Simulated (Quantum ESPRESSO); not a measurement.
# CrPbO3: parallel and opposed starts, part 2 of 3

Aim: find out which collinear order of CrPbO3 costs least.

Quantum ESPRESSO 7.5; PBE with U = 3.5 eV on Cr d (ortho-atomic projectors); plane waves with GBRV 1.5 PBE potentials, no spin-orbit coupling.

So far, largest spin moment in the atom's sphere (μB): step 2 (run 1 (ferro +)) 2.27.

## 3. Run 2 (antiferro q=(0,0,1/2) +−)

The cell is doubled to 10 atoms to hold this order. The wavevector q is in fractions of the reciprocal vectors of the crystal's primitive cell, as the cells of these inputs are built from it; moments change sign between cells as cos(2π q·R).

pw.in reads:

```
&CONTROL
  calculation = 'scf'
  prefix = 'pwscf'
  outdir = './tmp'
  pseudo_dir = './pseudo'
  disk_io = 'nowf'
/
&SYSTEM
  ibrav = 0
  celldm(1) = 8
  nat = 10
  ntyp = 4
  ecutwfc = 40
  ecutrho = 280
  nbnd = 60
  occupations = 'smearing'
  smearing = 'fd'
  degauss = 0.00367493
  nspin = 2
  starting_magnetization(1) = 0.2143
  starting_magnetization(2) = -0.2143
  starting_magnetization(3) = 0
  starting_magnetization(4) = 0
/
&ELECTRONS
  conv_thr = 2d-08
  electron_maxstep = 150
  mixing_beta = 0.3
/
ATOMIC_SPECIES
Cr1    51.9961 cr_pbe_v1.5.uspp.F.UPF
Cr2    51.9961 cr_pbe_v1.5.uspp.F.UPF
Pb    207.2000 pb_pbe_v1.uspp.F.UPF
O      15.9990 o_pbe_v1.2.uspp.F.UPF
CELL_PARAMETERS alat
   0.9475086788874    0.0000000000000    0.0000000000000
   0.0000000000000    0.9475086788874    0.0000000000000
   0.0000000000000    0.0000000000000    1.8950173577747
ATOMIC_POSITIONS crystal
Cr1     0.0000000000    0.0000000000    0.0000000000
Cr2     0.0000000000    0.0000000000    0.5000000000
Pb      0.5000000000    0.5000000000    0.2500000000
Pb      0.5000000000    0.5000000000    0.7500000000
O       0.0000000000    0.0000000000    0.2500000000
O       0.0000000000    0.0000000000    0.7500000000
O       0.0000000000    0.5000000000    0.0000000000
O       0.0000000000    0.5000000000    0.5000000000
O       0.5000000000    0.0000000000    0.0000000000
O       0.5000000000    0.0000000000    0.5000000000
K_POINTS automatic
6 6 3 0 0 0
HUBBARD {ortho-atomic}
U Cr1-3d 3.5000
U Cr2-3d 3.5000
```

Launch:

```sh
$ OMP_NUM_THREADS=1 mpirun -n 4 pw.x -nk 4 -in pw.in > pw.out
```

What it wrote:

```text
[banner, memory and clock lines left out]
Program PWSCF v.7.5 starts

     Message from routine setup:
     using ibrav=0 with symmetry is DISCOURAGED, use correct ibrav instead

     bravais-lattice index     =            0
     lattice parameter (alat)  =       8.0000  a.u.
     unit-cell volume          =     871.0630 (a.u.)^3
     number of atoms/cell      =           10
     number of atomic types    =            4
     number of electrons       =        92.00
     number of Kohn-Sham states=           60
     kinetic-energy cutoff     =      40.0000  Ry
     charge density cutoff     =     280.0000  Ry
     scf convergence threshold =      2.0E-08
     mixing beta               =       0.3000
     number of iterations used =            8  plain     mixing
     Exchange-correlation= SLA  PW   PBE  PBE
                           (   1   4   3   4   0   0   0)
     Hubbard projectors: ortho-atomic
     Hubbard parameters of DFT+U (Dudarev formulation) in eV:
     U(Cr1-3d) =  3.5000
     U(Cr2-3d) =  3.5000

     Internal variables: lda_plus_u =T, lda_plus_u_kind = 0

     Internal variables: orbital_resolved =F, hub_pot_fix =F, apply_U = F

     celldm(1)=   8.000000  celldm(2)=   0.000000  celldm(3)=   0.000000
     celldm(4)=   0.000000  celldm(5)=   0.000000  celldm(6)=   0.000000

     crystal axes: (cart. coord. in units of alat)
               a(1) = (   0.947509   0.000000   0.000000 )
               a(2) = (   0.000000   0.947509   0.000000 )
               a(3) = (   0.000000   0.000000   1.895017 )

     reciprocal axes: (cart. coord. in units 2 pi/alat)
               b(1) = (  1.055399  0.000000  0.000000 )
               b(2) = (  0.000000  1.055399  0.000000 )
               b(3) = (  0.000000  0.000000  0.527700 )

     PseudoPot. # 1 for Cr read from file:
     cr_pbe_v1.5.uspp.F.UPF
     Pseudo is Ultrasoft + core correction, Zval = 14.0

     PseudoPot. # 2 for Cr read from file:
     cr_pbe_v1.5.uspp.F.UPF
     Pseudo is Ultrasoft + core correction, Zval = 14.0

     PseudoPot. # 3 for Pb read from file:
     pb_pbe_v1.uspp.F.UPF
     Pseudo is Ultrasoft + core correction, Zval = 14.0

     PseudoPot. # 4 for O  read from file:
     o_pbe_v1.2.uspp.F.UPF
     Pseudo is Ultrasoft + core correction, Zval =  6.0

     atomic species   valence    mass     pseudopotential
     Cr1              14.00    51.99610     Cr( 1.00)
     Cr2              14.00    51.99610     Cr( 1.00)
     Pb               14.00   207.20000     Pb( 1.00)
     O                 6.00    15.99900     O ( 1.00)

     Starting magnetic structure
     atomic species   magnetization
     Cr1             0.214
     Cr2            -0.214
     Pb              0.000
     O               0.000

     16 Sym. Ops., with inversion, found

   Cartesian axes

     site n.     atom                  positions (alat units)
         1        Cr1    tau(   1) = (   0.0000000   0.0000000   0.0000000  )
         2        Cr2    tau(   2) = (   0.0000000   0.0000000   0.9475087  )
         3        Pb     tau(   3) = (   0.4737543   0.4737543   0.4737543  )
         4        Pb     tau(   4) = (   0.4737543   0.4737543   1.4212630  )
         5        O      tau(   5) = (   0.0000000   0.0000000   0.4737543  )
         6        O      tau(   6) = (   0.0000000   0.0000000   1.4212630  )
         7        O      tau(   7) = (   0.0000000   0.4737543   0.0000000  )
         8        O      tau(   8) = (   0.0000000   0.4737543   0.9475087  )
         9        O      tau(   9) = (   0.4737543   0.0000000   0.0000000  )
        10        O      tau(  10) = (   0.4737543   0.0000000   0.9475087  )

     number of k points=    20  Fermi-Dirac smearing, width (Ry)=  0.0037
                       cart. coord. in units 2pi/alat
        k(    1) = (   0.0000000   0.0000000   0.0000000), wk =   0.0092593
        k(    2) = (   0.0000000   0.0000000   0.1758999), wk =   0.0185185
        k(    3) = (   0.0000000   0.1758999   0.0000000), wk =   0.0370370
        k(    4) = (   0.0000000   0.1758999   0.1758999), wk =   0.0740741
        k(    5) = (   0.0000000   0.3517998   0.0000000), wk =   0.0370370
        [... 15 further k-points ...]

     Dense  grid:    69001 G-vectors     FFT dimensions: (  45,  45,  81)

     Smooth grid:    29657 G-vectors     FFT dimensions: (  32,  32,  64)

     Check: negative core charge=   -0.000005
     Generating pointlists ...
     new r_m :   0.1954 (alat units)  1.5634 (a.u.) for type    1
     new r_m :   0.1954 (alat units)  1.5634 (a.u.) for type    2
     new r_m :   0.2764 (alat units)  2.2110 (a.u.) for type    3
     new r_m :   0.1954 (alat units)  1.5634 (a.u.) for type    4

     Initial potential from superposition of free atoms

     starting charge      89.9953, renormalised to      92.0000

     negative rho (up, down):  1.723E-02 1.712E-02

     STARTING HUBBARD OCCUPATIONS:

     =================== HUBBARD OCCUPATIONS ===================
     ------------------------ ATOM    1 ------------------------
     Tr[ns(  1)] (up, down, total) =   3.40000  0.00000  3.40000
     Atomic magnetic moment for atom   1 =   3.40000
     [... lines left out ...]
     ------------------------ ATOM    2 ------------------------
     Tr[ns(  2)] (up, down, total) =   0.00000  3.40000  3.40000
     Atomic magnetic moment for atom   2 =  -3.40000
     [... lines left out ...]
     Number of occupied Hubbard levels =    6.8000

     Atomic wfc used for Hubbard projectors are orthogonalized

     Starting wfcs are   62 randomized atomic wfcs

     Self-consistent Calculation

     iteration #  1     ecut=    40.00 Ry     beta= 0.30
     Davidson diagonalization with overlap
     ethr =  1.00E-02,  avg # of iterations =  2.0

     =================== HUBBARD OCCUPATIONS ===================
     ------------------------ ATOM    1 ------------------------
     Tr[ns(  1)] (up, down, total) =   2.69520  0.38769  3.08289
     Atomic magnetic moment for atom   1 =   2.30750
     [... lines left out ...]
     ------------------------ ATOM    2 ------------------------
     Tr[ns(  2)] (up, down, total) =   0.38769  2.69546  3.08315
     Atomic magnetic moment for atom   2 =  -2.30777
     [... lines left out ...]
     Number of occupied Hubbard levels =    6.1660

     negative rho (up, down):  1.663E-02 1.602E-02

     total energy              =    -872.05124862 Ry
     estimated scf accuracy    <       3.65108285 Ry

     total magnetization       =    -0.00 Bohr mag/cell
     absolute magnetization    =     5.04 Bohr mag/cell

     iteration #  2     ecut=    40.00 Ry     beta= 0.30
     Davidson diagonalization with overlap
     ethr =  3.97E-03,  avg # of iterations =  2.0

     negative rho (up, down):  1.623E-02 1.544E-02

     total energy              =    -872.35030304 Ry
     estimated scf accuracy    <       3.83827536 Ry

     total magnetization       =     0.00 Bohr mag/cell
     absolute magnetization    =     6.51 Bohr mag/cell

     [... further iterations left out ...]

     iteration # 20     ecut=    40.00 Ry     beta= 0.30
     Davidson diagonalization with overlap
     ethr =  1.70E-10,  avg # of iterations =  3.5

     negative rho (up, down):  1.703E-02 1.790E-02

     total energy              =    -872.90700483 Ry
     estimated scf accuracy    <       0.00000004 Ry

     total magnetization       =     0.00 Bohr mag/cell
     absolute magnetization    =     6.24 Bohr mag/cell

     iteration # 21     ecut=    40.00 Ry     beta= 0.30
     Davidson diagonalization with overlap
     ethr =  4.54E-11,  avg # of iterations =  3.5

     negative rho (up, down):  1.703E-02 1.790E-02

     Magnetic moment per site  (integrated on atomic sphere of radius R)
     atom   1 (R=0.195)  charge= 10.8444  magn=  2.2473
     atom   2 (R=0.195)  charge= 10.8431  magn= -2.2470
     atom   3 (R=0.276)  charge= 11.2594  magn= -0.0000
     atom   4 (R=0.276)  charge= 11.2594  magn= -0.0000
     atom   5 (R=0.195)  charge=  5.4216  magn=  0.0001
     atom   6 (R=0.195)  charge=  5.4216  magn=  0.0001
     atom   7 (R=0.195)  charge=  5.4139  magn= -0.1676
     atom   8 (R=0.195)  charge=  5.4133  magn=  0.1676
     atom   9 (R=0.195)  charge=  5.4139  magn= -0.1676
     atom  10 (R=0.195)  charge=  5.4133  magn=  0.1676

     End of self-consistent calculation

     =================== HUBBARD OCCUPATIONS ===================
     ------------------------ ATOM    1 ------------------------
     Tr[ns(  1)] (up, down, total) =   3.36020  0.66744  4.02764
     Atomic magnetic moment for atom   1 =   2.69277
     [... lines left out ...]
     ------------------------ ATOM    2 ------------------------
     Tr[ns(  2)] (up, down, total) =   0.66744  3.36019  4.02763
     Atomic magnetic moment for atom   2 =  -2.69275
     [... lines left out ...]
     Number of occupied Hubbard levels =    8.0553

     [... lines left out ...]
     the Fermi energy is     9.6885 ev

!    total energy              =    -872.90700486 Ry
     estimated scf accuracy    <       0.00000002 Ry
     smearing contrib. (-TS)   =      -0.00525903 Ry
     internal energy E=F+TS    =    -872.90174583 Ry

     The total energy is F=E-TS. E is the sum of the following terms:
     one-electron contribution =    -271.48487430 Ry
     hartree contribution      =     193.95024640 Ry
     xc contribution           =    -215.01481954 Ry
     ewald contribution        =    -580.67357942 Ry
     Hubbard energy            =       0.32128103 Ry

     total magnetization       =     0.00 Bohr mag/cell
     absolute magnetization    =     6.24 Bohr mag/cell

     convergence has been achieved in  21 iterations
```

The job ended after 81 s (4 MPI ranks of Intel Xeon 6975P-C (Granite Rapids), shared host; peak memory 0.92 GiB).

Spin moment in the atom's sphere by atom:

| atom | spin moment in the atom's sphere (μB) |
| --- | --- |
| Cr1 | 2.25 |
| Cr2 | -2.25 |
| Pb3 | 0.00 |
| Pb4 | 0.00 |
| O5 | 0.00 |
| O6 | 0.00 |
| O7 | -0.17 |
| O8 | 0.17 |
| O9 | -0.17 |
| O10 | 0.17 |

Numbers from this step:

```
smearing term TS       : 0.07155 eV
magnetization          : 0 μB
absolute magnetization : 6.241 μB
final state            : antiferromagnetic
```

## 4. Run 3 (antiferro q=(1/2,1/2,1/2) +−)

This order needs a doubled cell of 10 atoms.

pw.in reads:

```
&CONTROL
  calculation = 'scf'
  prefix = 'pwscf'
  outdir = './tmp'
  pseudo_dir = './pseudo'
  disk_io = 'nowf'
/
&SYSTEM
  ibrav = 0
  celldm(1) = 8
  nat = 10
  ntyp = 4
  ecutwfc = 40
  ecutrho = 280
  nbnd = 60
  occupations = 'smearing'
  smearing = 'fd'
  degauss = 0.00367493
  nspin = 2
  starting_magnetization(1) = 0.2143
  starting_magnetization(2) = -0.2143
  starting_magnetization(3) = 0
  starting_magnetization(4) = 0
/
&ELECTRONS
  conv_thr = 2d-08
  electron_maxstep = 150
  mixing_beta = 0.3
/
ATOMIC_SPECIES
Cr1    51.9961 cr_pbe_v1.5.uspp.F.UPF
Cr2    51.9961 cr_pbe_v1.5.uspp.F.UPF
Pb    207.2000 pb_pbe_v1.uspp.F.UPF
O      15.9990 o_pbe_v1.2.uspp.F.UPF
CELL_PARAMETERS alat
   1.8950173577747    0.0000000000000    0.0000000000000
   0.9475086788874    0.9475086788874    0.0000000000000
   0.9475086788874    0.0000000000000    0.9475086788874
ATOMIC_POSITIONS crystal
Cr1     0.0000000000    0.0000000000    0.0000000000
Cr2     0.5000000000    0.0000000000    0.0000000000
Pb      0.7500000000    0.5000000000    0.5000000000
Pb      0.2500000000    0.5000000000    0.5000000000
O       0.7500000000    0.0000000000    0.5000000000
O       0.2500000000    0.0000000000    0.5000000000
O       0.7500000000    0.5000000000    0.0000000000
O       0.2500000000    0.5000000000    0.0000000000
O       0.2500000000    0.0000000000    0.0000000000
O       0.7500000000    0.0000000000    0.0000000000
K_POINTS automatic
3 6 6 0 0 0
HUBBARD {ortho-atomic}
U Cr1-3d 3.5000
U Cr2-3d 3.5000
```

What it wrote:

```text
     [... lines left out ...]
Program PWSCF v.7.5 starts
     [... lines left out ...]
     number of atoms/cell      =           10
     [... lines left out ...]
     number of electrons       =        92.00
     number of Kohn-Sham states=           60
     kinetic-energy cutoff     =      40.0000  Ry
     charge density cutoff     =     280.0000  Ry
     scf convergence threshold =      2.0E-08
     [... lines left out ...]
     48 Sym. Ops., with inversion, found
     [... lines left out ...]
     number of k points=    10  Fermi-Dirac smearing, width (Ry)=  0.0037
     [... lines left out ...]
     iteration # 14     ecut=    40.00 Ry     beta= 0.30
     [... lines left out ...]
     Magnetic moment per site  (integrated on atomic sphere of radius R)
     atom   1 (R=0.195)  charge= 10.8496  magn=  2.2709
     atom   2 (R=0.195)  charge= 10.8496  magn= -2.2709
     atom   3 (R=0.276)  charge= 11.2607  magn= -0.0000
     atom   4 (R=0.276)  charge= 11.2607  magn= -0.0000
     atom   5 (R=0.195)  charge=  5.4141  magn= -0.0001
     atom   6 (R=0.195)  charge=  5.4141  magn= -0.0001
     atom   7 (R=0.195)  charge=  5.4141  magn= -0.0001
     atom   8 (R=0.195)  charge=  5.4141  magn= -0.0001
     atom   9 (R=0.195)  charge=  5.4141  magn= -0.0001
     atom  10 (R=0.195)  charge=  5.4141  magn= -0.0001
     [... lines left out ...]
     Tr[ns(  1)] (up, down, total) =   3.37636  0.66004  4.03640
     [... lines left out ...]
     Tr[ns(  2)] (up, down, total) =   0.66001  3.37638  4.03639
     [... lines left out ...]
     the Fermi energy is     9.6109 ev
!    total energy              =    -872.90455380 Ry
     estimated scf accuracy    <       0.00000001 Ry
     smearing contrib. (-TS)   =      -0.00618323 Ry
     [... lines left out ...]
     total magnetization       =    -0.00 Bohr mag/cell
     absolute magnetization    =     5.74 Bohr mag/cell
     convergence has been achieved in  14 iterations
```

Elapsed: 54 s, on 4 MPI ranks; peak memory 0.8 GiB.

Spin moment in the atom's sphere by atom:

| atom | spin moment in the atom's sphere (μB) |
| --- | --- |
| Cr1 | 2.27 |
| Cr2 | -2.27 |
| Pb3 | 0.00 |
| Pb4 | 0.00 |
| O5 | 0.00 |
| O6 | 0.00 |
| O7 | 0.00 |
| O8 | 0.00 |
| O9 | 0.00 |
| O10 | 0.00 |

This step gave:

- smearing term TS: 0.08413 eV
- magnetization: 0 μB
- absolute magnetization: 5.745 μB
- final state: antiferromagnetic

(Part 2 of 3 ends here.)

[Logs and program files are shortened in this print: banners, set-up blocks, solver, clock and traceback lines can be left out without a mark of their own.]

[Logs are printed without paths, hosts, clocks, repeated set-up lines and the standing remarks that a program may print on its own settings, such as how far it seeks lower states.]

[Hosts, paths, dates, database ids (printed as entryN), source tags and the programs' standing remarks are cut or masked in the printed files.]

[Where a cell is said to come from a database of computed structures, the database is the Materials Project.]
